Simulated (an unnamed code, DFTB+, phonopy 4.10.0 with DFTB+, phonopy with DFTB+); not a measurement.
# CdF2 (Fm-3m): a ladder of cost for phonons, part 3 of 3

What does a cheap method lose on the vibrations of CdF2 (Fm-3m)?

unnamed code; DFT LDA, scalar-relativistic, plane waves, PAW (first level; the others are named where they enter).

So far, highest frequency (cm⁻¹): step 5 (reference phonons by linear response, LDA) 406; step 7 (from forces to phonons, DFTB+ GFN1-xTB) 285.

## Step 9: Relaxing the cell, DFTB+ GFN1-xTB

Level of this step: GFN1-xTB tight binding, periodic (DFTB+).

A level has its own equilibrium cell, which is sought here; levels that aren't relaxed below take the first one's cell. 

relax.py

```python
import os
import numpy as np
from ase.io import read, write
from ase.units import Rydberg
from ase.calculators.dftb import Dftb
from ase.constraints import FixSymmetry
from ase.optimize import BFGS
from ase.filters import FrechetCellFilter

def calculator(label):
    return Dftb(label=label, directory=label, kpts={'size': (8, 8, 8), 'gamma': True}, Hamiltonian_='xTB', Hamiltonian_Method='GFN1-xTB', Hamiltonian_SCCTolerance=1e-8, Hamiltonian_MaxSCCIterations=200, Hamiltonian_Filling='Fermi { Temperature [K] = 300 }', Hamiltonian_Mixer='Broyden { MixingParameter = 0.1 }')

atoms = read('POSCAR')
atoms.set_constraint(FixSymmetry(atoms))
atoms.calc = calculator('relax')
opt = BFGS(FrechetCellFilter(atoms), trajectory='relax.traj')
if not opt.run(fmax=0.002, steps=60):
    raise RuntimeError('relaxation not converged')
print('cell', atoms.cell.cellpar().round(4), 'volume per atom', round(atoms.get_volume() / len(atoms), 4))
atoms.set_constraint()
if not os.environ.get('OMPI_COMM_WORLD_RANK', '0').strip('0'):
    write('POSCAR_relaxed', atoms, format='vasp', direct=True, parallel=False)
```

POSCAR

```
Cd F 
 1.0000000000000000
    -2.6487106214279037   -0.0000000000000000    2.6487106214279037
    -0.0000000000000000    2.6487106214279037    2.6487106214279037
    -2.6487106214279037    2.6487106214279037   -0.0000000000000000
 Cd  F  
   1   2
Direct
 -0.0000000000000000  0.0000000000000000  0.0000000000000000
  0.7499999999999999  0.7499999999999999  0.7499999999999999
  0.2500000000000000  0.2500000000000000  0.2500000000000000
```

On the command line:

```console
> OMP_NUM_THREADS=2 python relax.py
```

The program printed:

```text
[clock times left out]
Step          Energy          fmax
BFGS:    0     -303.715061        0.217330
BFGS:    1     -303.717029        0.204961
BFGS:    2     -303.733253        0.008322
BFGS:    3     -303.733282        0.000331
cell [ 3.8174  3.8174  3.8174 60.     60.     60.    ] volume per atom 13.1114
```

Step by step:

| step | energy less that of the first step (eV) | volume (Å³) |
| --- | --- | --- |
| 1 | 0.0000 | 37.16 |
| 2 | -0.0020 | 37.28 |
| 3 | -0.0182 | 39.25 |
| 4 | -0.0182 | 39.33 |

```
conventional cell, symmetrised  before  after  change
                         a (Å)   5.297  5.399  +1.9 %
                         b (Å)   5.297  5.399  +1.9 %
                         c (Å)   5.297  5.399  +1.9 %
              volume (Å³/atom)   12.39  13.11  +5.8 %
```

Final coordinates:

```xyz
3
Lattice="-2.6993 0.0000 2.6993 0.0000 2.6993 2.6993 -2.6993 2.6993 0.0000" Properties=species:S:1:pos:R:3 pbc="T T T"
Cd    0.0000    0.0000    0.0000
F    -4.0489    4.0489    4.0489
F    -1.3496    1.3496    1.3496
```

Worked out from the results:

```
volume per atom : 13.11 Å³
```

Its volume is 5.8 % above that of the first level.

## Step 10: Forces on displaced supercells, DFTB+ GFN1-xTB (own cell)

forces.py

```python
import os
import numpy as np
from ase.io import read, write
from ase.units import Rydberg
from ase.calculators.dftb import Dftb
from glob import glob

def calculator(label):
    return Dftb(label=label, directory=label, kpts={'size': (3, 3, 3), 'gamma': True}, Hamiltonian_='xTB', Hamiltonian_Method='GFN1-xTB', Hamiltonian_SCCTolerance=1e-8, Hamiltonian_MaxSCCIterations=200, Hamiltonian_Filling='Fermi { Temperature [K] = 300 }', Hamiltonian_Mixer='Broyden { MixingParameter = 0.1 }')

forces = []
for name in sorted(glob('POSCAR-*')):
    atoms = read(name, format='vasp')
    atoms.calc = calculator(name.replace('POSCAR', 'disp'))
    forces.append(atoms.get_forces())
    print(name, 'energy', round(atoms.get_potential_energy(), 6), 'eV  largest force', round(float(abs(forces[-1]).max()), 5), 'eV/A', flush=True)
np.save('forces.npy', np.array(forces))
```

POSCAR

```
Cd F 
 1.0000000000000000
    -2.6992745999999999    0.0000000000000000    2.6992746000000003
     0.0000000000000000    2.6992745999999994    2.6992746000000003
    -2.6992745999999999    2.6992745999999994    0.0000000000000000
 Cd  F  
   1   2
Direct
  0.0000000000000000  0.0000000000000000  0.0000000000000000
  0.7499999999999999  0.7499999999999999  0.7500000000000002
  0.2500000000000000  0.2500000000000000  0.2500000000000000
```

displace.py

```python
import phonopy
from phonopy.interface.calculator import read_crystal_structure, write_supercells_with_displacements
cell, info = read_crystal_structure('POSCAR', interface_mode='vasp')
ph = phonopy.Phonopy(cell, supercell_matrix=[3, 3, 3], primitive_matrix='P')
ph.generate_displacements(distance=0.01)
write_supercells_with_displacements('vasp', ph.supercell, ph.supercells_with_displacements)
ph.save('phonopy_disp.yaml')
print(len(ph.supercells_with_displacements), 'displaced supercells of', len(ph.supercell), 'atoms')
```

On the command line:

```console
> python displace.py
> OMP_NUM_THREADS=2 python forces.py
```

The program printed:

```text
POSCAR-001 energy -8200.802243 eV  largest force 0.01179 eV/A
POSCAR-002 energy -8200.802232 eV  largest force 0.01338 eV/A
```

The largest force components lie between 0.012 and 0.013 eV/Å.

## Step 11: From forces to phonons, DFTB+ GFN1-xTB (own cell)

phonons.py

```python
import numpy as np
import phonopy

ph = phonopy.load('phonopy_disp.yaml', produce_fc=False, is_nac=False)
f = np.load('forces.npy')
ph.forces = f - f.mean(axis=1, keepdims=True)
ph.produce_force_constants()
ph.symmetrize_force_constants()
ph.run_mesh([3, 3, 3], is_gamma_center=True)
m = ph.get_mesh_dict()
for q, w, x in zip(m['qpoints'], m['weights'], m['frequencies']):
    print('q', np.round(q, 4), 'weight', w, 'THz', np.round(x, 3))
ph.run_mesh([15, 15, 15], is_gamma_center=True)
ph.run_thermal_properties(temperatures=[100, 300], cutoff_frequency=0.05)
for t, F, S, C in zip(*ph.thermal_properties.thermal_properties):
    print(f'T {t:.0f} K  F {F:.3f} kJ/mol  S {S:.3f} J/K/mol  Cv {C:.3f} J/K/mol')
```

On the command line:

```console
> python phonons.py
```

The program printed:

```text
<dir> DeprecationWarning: get_mesh_dict() is deprecated. Use the mesh property to access the Mesh result object; its qpoints, weights, frequencies, eigenvectors, and group_velocities attributes replace the dict keys.
  m = ph.get_mesh_dict()
q [0. 0. 0.] weight 1 THz [-0.    -0.     0.     1.142  1.142  1.142  6.447  6.447  6.447]
q [0.3333 0.     0.    ] weight 8 THz [1.028 1.028 2.015 3.399 3.399 5.633 5.633 5.769 6.365]
q [0.3333 0.3333 0.    ] weight 6 THz [-1.655 -1.655  1.15   1.15   2.056  2.707  6.741  6.741  7.502]
q [-0.3333  0.3333  0.    ] weight 12 THz [-2.56   1.242  2.012  2.018  2.78   3.304  5.973  6.557  7.281]
T 100 K  F 3.705 kJ/mol  S 52.362 J/K/mol  Cv 49.103 J/K/mol
T 300 K  F -14.081 kJ/mol  S 116.548 J/K/mol  Cv 64.098 J/K/mol
```

Worked out from the results:

- share of modes beyond 3i cm⁻¹ on the dense interpolated mesh: 0.1062
- lowest frequency on the path: -108.5 cm⁻¹
- highest optical zone-centre mode (no LO-TO term): 215.0 cm⁻¹
- lowest optical zone-centre mode: 38.1 cm⁻¹
- lowest mode on the q mesh (acoustic ones at the zone centre apart): -85.39 cm⁻¹

No LO-TO term; unit eigenvectors of the mass-weighted matrix. Modes at Γ, with each element's share of the kinetic energy:

```
mode  frequency (cm⁻¹)  symmetry  Cd %  F %
   1               0.0       T1u    75   25
   2               0.0       T1u    75   25
   3               0.0       T1u    75   25
   4              38.1       T1u    25   75
   5              38.1       T1u    25   75
   6              38.1       T1u    25   75
   7             215.0       T2g     0  100
   8             215.0       T2g     0  100
   9             215.0       T2g     0  100
```

Displacements in mode 6 (38.1 cm⁻¹), the largest set to 1:
```
Cd1  0.00  0.03 -0.34
F2  -0.01 -0.07  1.00
F3  -0.01 -0.07  1.00
```

Displacements in mode 8 (215.0 cm⁻¹), the largest set to 1:
```
Cd1  0.00  0.00  0.00
F2  -0.64 -0.66  1.00
F3   0.64  0.66 -1.00
```

Frequencies (cm⁻¹) at each irreducible wavevector; negative means imaginary. Frequencies by wavevector:

```
   q (fractions)  star  mode 1  mode 2  mode 3  mode 4  mode 5  mode 6  mode 7  mode 8  mode 9
           0 0 0     1       0       0       0    38.1    38.1    38.1     215     215     215
      0.3333 0 0     8    34.3    34.3   67.21   113.4   113.4   187.9   187.9   192.4   212.3
 0.3333 0.3333 0     6  -55.21  -55.21   38.36   38.36   68.59   90.31   224.8   224.8   250.2
-0.3333 0.3333 0    12  -85.39   41.43    67.1   67.33   92.74   110.2   199.2   218.7   242.9
```

Phonopy, no LO-TO term. Phonon branches along the path, in cm⁻¹:

| point | branch 1 | branch 2 | branch 3 | branch 4 | branch 5 | branch 6 | branch 7 | branch 8 | branch 9 |
| --- | --- | --- | --- | --- | --- | --- | --- | --- | --- |
| Γ | 0 | 0 | 0 | 38 | 38 | 38 | 215 | 215 | 215 |
| halfway | -26 | -26 | 45 | 45 | 73 | 140 | 220 | 221 | 221 |
| X | -108 | -84 | -84 | 33 | 33 | 107 | 228 | 228 | 266 |
| halfway | -106 | -68 | -65 | 35 | 41 | 103 | 224 | 225 | 262 |
| U | -96 | 39 | 48 | 50 | 57 | 97 | 212 | 220 | 251 |
| jump to K | -96 | 39 | 48 | 50 | 57 | 97 | 212 | 220 | 251 |
| halfway | -24 | 41 | 55 | 62 | 130 | 179 | 180 | 200 | 222 |
| Γ | 0 | 0 | 0 | 38 | 38 | 38 | 215 | 215 | 215 |
| halfway | 32 | 32 | 49 | 92 | 92 | 177 | 200 | 200 | 205 |
| L | 32 | 32 | 87 | 151 | 151 | 156 | 156 | 202 | 217 |
| halfway | 34 | 45 | 47 | 66 | 91 | 164 | 168 | 226 | 231 |
| W | -92 | -92 | 42 | 70 | 70 | 162 | 162 | 241 | 242 |
| halfway | -104 | -85 | 38 | 45 | 51 | 101 | 212 | 230 | 258 |
| X | -108 | -84 | -84 | 33 | 33 | 107 | 228 | 228 | 266 |

The phonon branches as a text plot (rows in cm⁻¹):

```
    258 |        *********                                   ****
    242 |       *         ***                          ******
    227 |     ************** *****                 *****    *****
    211 |*****           *  ****  *******************        **
    196 |   * *           ***   ***         *******         *
    180 |    *               *  **          *  *           *
    164 |    **               **  *        *    * *********
    149 |                     **                 **        *
    133 |   *  *             *  *  *      *     *  *
    118 |       *           *    *            **    *       *
    102 |  *      ***********       *    *   *       *       ****
     86 |       **        **      *     *  **   ********    *
     71 |      * *        ******   *      *   **      * **** *
     55 | * ***          *   ********** **  **       * *    **
     40 |****  *************************   ****** ***************
     24 |  *             *         **    ***     *
      8 | **                         ** *
     -7 |*  ***                  *******                      *
    -23 |      *                *
    -38 |       * *            *
    -54 |        *      *     *                        *
    -70 |         **   *     *                          *      *
    -85 |          ****   ***                            ********
   -101 |           ******                                 ******
         Γ           X  U|K            Γ         L        W     X
```

The phonon density of states has structure finer than the step of the table below, so its rows give means over 20 cm⁻¹, whole bins alone (the curve runs from -118 to 284 cm⁻¹). Peaks (cm⁻¹: height): Cd 38.5: 0.104, 76.4: 0.0329; F -80.2: 0.0152, 220.3: 0.0756.

Phonopy on the run's constants, 19x19x19 mesh, Gaussian sigma 2.9 cm-1. The phonon density of states by wavenumber; means over each step; values in 1/cm⁻¹/cell:

```
wavenumber (cm⁻¹)       Cd        F
             -100   7.7e-7  0.00508
              -80   4.3e-5   0.0130
              -60   2.0e-4   0.0125
              -40   5.2e-4  0.00782
              -20  0.00118  0.00522
                0  0.00178  0.00233
               20  0.00803  0.00515
               40   0.0707  0.00761
               60   0.0301   0.0149
               80   0.0220   0.0125
              100   0.0106   0.0139
              120  0.00161   0.0158
              140   6.5e-4   0.0169
              160   3.8e-4   0.0190
              180   3.0e-4   0.0210
              200   5.4e-4   0.0283
              220   8.8e-4   0.0638
              240   3.6e-4   0.0273
              260   7.6e-5  0.00767
```

The thermal lines of the log leave the imaginary modes out and are not taken as results.

The highest mode goes from 406 cm⁻¹ in the first level to 266 cm⁻¹, in a cell 5.8 % larger. An imaginary mode of 85i cm⁻¹ appears.

## Step 12: The two compared: unnamed-code LDA and DFTB+ GFN1-xTB (own cell)

Modes are paired by rank here, not by symmetry.

Numbers from this step:

| Quantity | Value |
| --- | --- |
| root-mean-square difference | 133.4 cm⁻¹ |
| largest difference | 198.8 cm⁻¹ |

The 12 of 33 modes that differ most. Frequencies side by side:

```csv
q (reciprocal lattice),mode,unnamed-code LDA (cm⁻¹),DFTB+ GFN1-xTB (own cell) (cm⁻¹)
0 0 0,4,236.9,38.1
0 0 0,5,236.9,38.1
0 0 0,6,236.9,38.1
0 0 0.3333,4,256,113.4
0 0 0.3333,5,256,113.4
0 0 0.3333,9,371,212.3
0 0.3333 0.3333,3,177.9,38.36
0 0.3333 0.3333,4,185.1,38.36
0 0.3333 0.3333,9,406.4,250.2
0 0.3333 -0.3333,1,102.3,-85.39
0 0.3333 -0.3333,7,338.4,199.2
0 0.3333 -0.3333,9,399.8,242.9
```

Differences on the mesh leave out the acoustic modes at Γ and count each listed wavevector once.

The largest difference on the solved modes is 198.8 cm⁻¹, 49 % of the first level's highest frequency, between 237 and 38 cm⁻¹ as paired by rank.

## Step 13: Forces on displaced supercells, DFTB+ GFN2-xTB

Extended tight binding keeps a minimal basis and fitted matrix elements, to save cost against DFT; its parameters were fitted to molecules.

This step: GFN2-xTB tight binding, periodic (DFTB+ 25.1).

Changes to forces.py since step 10:

```diff
@@ -8,3 +8,3 @@
 def calculator(label):
-    return Dftb(label=label, directory=label, kpts={'size': (3, 3, 3), 'gamma': True}, Hamiltonian_='xTB', Hamiltonian_Method='GFN1-xTB', Hamiltonian_SCCTolerance=1e-8, Hamiltonian_MaxSCCIterations=200, Hamiltonian_Filling='Fermi { Temperature [K] = 300 }', Hamiltonian_Mixer='Broyden { MixingParameter = 0.1 }')
+    return Dftb(label=label, directory=label, kpts={'size': (3, 3, 3), 'gamma': True}, Hamiltonian_='xTB', Hamiltonian_Method='GFN2-xTB', Hamiltonian_SCCTolerance=1e-8, Hamiltonian_MaxSCCIterations=200, Hamiltonian_Filling='Fermi { Temperature [K] = 300 }', Hamiltonian_Mixer='Broyden { MixingParameter = 0.1 }')
```

POSCAR

```
Cd F 
 1.0000000000000000
    -2.6487106214279037   -0.0000000000000000    2.6487106214279037
    -0.0000000000000000    2.6487106214279037    2.6487106214279037
    -2.6487106214279037    2.6487106214279037   -0.0000000000000000
 Cd  F  
   1   2
Direct
 -0.0000000000000000  0.0000000000000000  0.0000000000000000
  0.7499999999999999  0.7499999999999999  0.7499999999999999
  0.2500000000000000  0.2500000000000000  0.2500000000000000
```

displace.py is that of step 10.

On the command line:

```console
> python displace.py
> OMP_NUM_THREADS=2 python forces.py
```

The program printed:

```text
POSCAR-001 energy -7517.419425 eV  largest force 0.0268 eV/A
POSCAR-002 energy -7517.419496 eV  largest force 0.02443 eV/A
```

The largest force components lie between 0.024 and 0.027 eV/Å.

## Step 14: Force constants by phonopy, DFTB+ GFN2-xTB

phonons.py is that of step 11.

On the command line:

```console
> python phonons.py
```

The program printed:

```text
<dir> DeprecationWarning: get_mesh_dict() is deprecated. Use the mesh property to access the Mesh result object; its qpoints, weights, frequencies, eigenvectors, and group_velocities attributes replace the dict keys.
  m = ph.get_mesh_dict()
q [0. 0. 0.] weight 1 THz [-0.    -0.    -0.     4.253  4.253  4.253  8.233  8.233  8.233]
q [0.3333 0.     0.    ] weight 8 THz [1.774 1.774 3.036 5.552 5.552 6.816 7.402 7.402 7.758]
q [0.3333 0.3333 0.    ] weight 6 THz [1.443 1.443 3.442 3.578 3.578 4.39  8.585 8.585 8.692]
q [-0.3333  0.3333  0.    ] weight 12 THz [2.151 2.258 3.046 3.245 4.802 5.241 7.864 8.163 8.977]
T 100 K  F 7.556 kJ/mol  S 38.030 J/K/mol  Cv 46.927 J/K/mol
T 300 K  F -7.539 kJ/mol  S 104.945 J/K/mol  Cv 70.050 J/K/mol
```

Numbers from this step:

```
share of modes beyond 3i cm⁻¹ on the dense interpolated mesh       : 0
mean frequency                                                     : 168.5 cm⁻¹
Debye temperature (second moment)                                  : 351 K
logarithmic mean frequency                                         : 144.1 cm⁻¹
lowest frequency on the path                                       : 0 cm⁻¹
highest optical zone-centre mode (no LO-TO term)                   : 274.6 cm⁻¹
lowest optical zone-centre mode                                    : 141.9 cm⁻¹
lowest mode on the q mesh (acoustic ones at the zone centre apart) : 48.14 cm⁻¹
zero-point energy per atom                                         : 31.35 meV
heat capacity at 300 K                                             : 23.35 J/(mol atoms K)
vibrational entropy at 300 K                                       : 35.00 J/(mol atoms K)
```

No LO-TO term; unit eigenvectors of the mass-weighted matrix. Modes at Γ, with each element's share of the kinetic energy:

```csv
mode,frequency (cm⁻¹),symmetry,Cd %,F %
1,0.0,T1u,75,25
2,0.0,T1u,75,25
3,0.0,T1u,75,25
4,141.9,T1u,25,75
5,141.9,T1u,25,75
6,141.9,T1u,25,75
7,274.6,T2g,0,100
8,274.6,T2g,0,100
9,274.6,T2g,0,100
```

Displacements in mode 4 (141.9 cm⁻¹), the largest set to 1:
```
Cd1 -0.34 -0.10  0.06
F2   1.00  0.29 -0.16
F3   1.00  0.29 -0.16
```

Displacements in mode 7 (274.6 cm⁻¹), the largest set to 1:
```
Cd1  0.00  0.00  0.00
F2  -1.00 -0.36 -0.09
F3   1.00  0.36  0.09
```

Frequencies (cm⁻¹) at each irreducible wavevector; negative means imaginary. Frequencies by wavevector:

```csv
q (fractions),star,mode 1,mode 2,mode 3,mode 4,mode 5,mode 6,mode 7,mode 8,mode 9
0 0 0,1,0,0,0,141.9,141.9,141.9,274.6,274.6,274.6
0.3333 0 0,8,59.19,59.19,101.3,185.2,185.2,227.4,246.9,246.9,258.8
0.3333 0.3333 0,6,48.14,48.14,114.8,119.3,119.3,146.4,286.4,286.4,289.9
-0.3333 0.3333 0,12,71.77,75.32,101.6,108.2,160.2,174.8,262.3,272.3,299.4
```

The highest mode goes from 406 cm⁻¹ in the first level to 310 cm⁻¹ in the same cell, which was relaxed with LDA and not with GFN2-xTB.

## Step 15: The two compared: unnamed-code LDA and DFTB+ GFN2-xTB

Modes are paired by rank here, not by symmetry.

Numbers from this step:

```yaml
root_mean_square_difference: 68.22 cm⁻¹
largest_difference: 116.5 cm⁻¹
```

The 12 of 33 modes that differ most. Frequencies side by side:

```csv
q (reciprocal lattice),mode,unnamed-code LDA (cm⁻¹),DFTB+ GFN2-xTB (cm⁻¹)
0 0 0,4,236.9,141.9
0 0 0,5,236.9,141.9
0 0 0,6,236.9,141.9
0 0 0.3333,4,256,185.2
0 0 0.3333,5,256,185.2
0 0 0.3333,6,306.3,227.4
0 0 0.3333,9,371,258.8
0 0.3333 0.3333,9,406.4,289.9
0 0.3333 -0.3333,6,244.5,174.8
0 0.3333 -0.3333,7,338.4,262.3
0 0.3333 -0.3333,8,349.8,272.3
0 0.3333 -0.3333,9,399.8,299.4
```

Differences on the mesh leave out the acoustic modes at Γ and count each listed wavevector once.

The largest difference on the solved modes is 116.5 cm⁻¹, 29 % of the first level's highest frequency, between 406 and 290 cm⁻¹ as paired by rank.

## Step 16: The ladder

Results are set side by side.

The reference's highest value is that of its solved modes. Ladder, by row:

```csv
level,volume (Å³/atom),highest (cm⁻¹),mean of the real modes (cm⁻¹),"deepest imaginary point, path included (cm⁻¹; 0: none)",zero-point energy (eV/cell),CPU time (s)
unnamed-code LDA,12.39,406.4,231.5,0,0.1291,97.1
DFTB+ GFN1-xTB,12.39,284.8,139.5,-108.9,–,–
DFTB+ GFN1-xTB (own cell),13.11,265.7,127.9,-108.5,–,–
DFTB+ GFN2-xTB,12.39,309.6,168.5,0,0.09404,–
```

The highest mode spans 265.7 to 406.4 cm⁻¹ over the rows.

## Step 17: Results

```
space group after relaxation                                                     : Fm-3m
volume per atom                                                                  : 12.4 Å³
gap on the k-mesh                                                                : 2.99 eV
highest optical zone-centre mode (no LO-TO term) (first level)                   : 318.8 cm⁻¹
lowest mode on the q mesh (acoustic ones at the zone centre apart) (first level) : 77.4 cm⁻¹
zero-point energy per atom (first level)                                         : 43.0 meV
heat capacity at 300 K (first level)                                             : 22.2 J/(mol atoms K)
highest frequency, unnamed-code LDA                                                    : 406.4 cm⁻¹
highest frequency, DFTB+ GFN1-xTB                                                : 284.8 cm⁻¹
highest frequency, DFTB+ GFN1-xTB (own cell)                                     : 265.7 cm⁻¹
highest frequency, DFTB+ GFN2-xTB                                                : 309.6 cm⁻¹
```

In the first level's cell, DFTB+ GFN2-xTB misses unnamed-code LDA by 17 %, and DFTB+ GFN1-xTB, the farthest, misses it by 29 % of its highest frequency (root mean square). Each in its own relaxed cell, DFTB+ GFN1-xTB misses unnamed-code LDA by 33 % of its highest frequency (root mean square). With unnamed-code LDA, CdF2 is stable on the wavevectors solved, and its spectrum reaches 406 cm⁻¹. Imaginary modes count as negative numbers here; near zero a small change of the force constants moves a frequency far, so these shares overstate differences in soft modes and another measure could rank the levels otherwise. Where modes are paired by rank, a crossing of modes can hide larger changes than these shares show. On stability, DFTB+ GFN1-xTB and DFTB+ GFN1-xTB (own cell) disagree with the reference. No LO-TO term was added to the displaced-cell results, so polar modes near Γ lack their splitting. Fitted and semiempirical models are trusted only near the systems that they were fitted to. These are harmonic frequencies at zero temperature: anharmonic shifts and linewidths and thermal expansion are left out.

[Host names and launcher messages were left out of these logs when they were recorded.]

[Logs are printed without paths, hosts, clocks, repeated set-up lines and the standing remarks that a program may print on its own settings, such as how far it seeks lower states.]

[Hosts, paths, dates, database ids (printed as entryN), source tags and the programs' standing remarks are cut or masked in the printed files.]
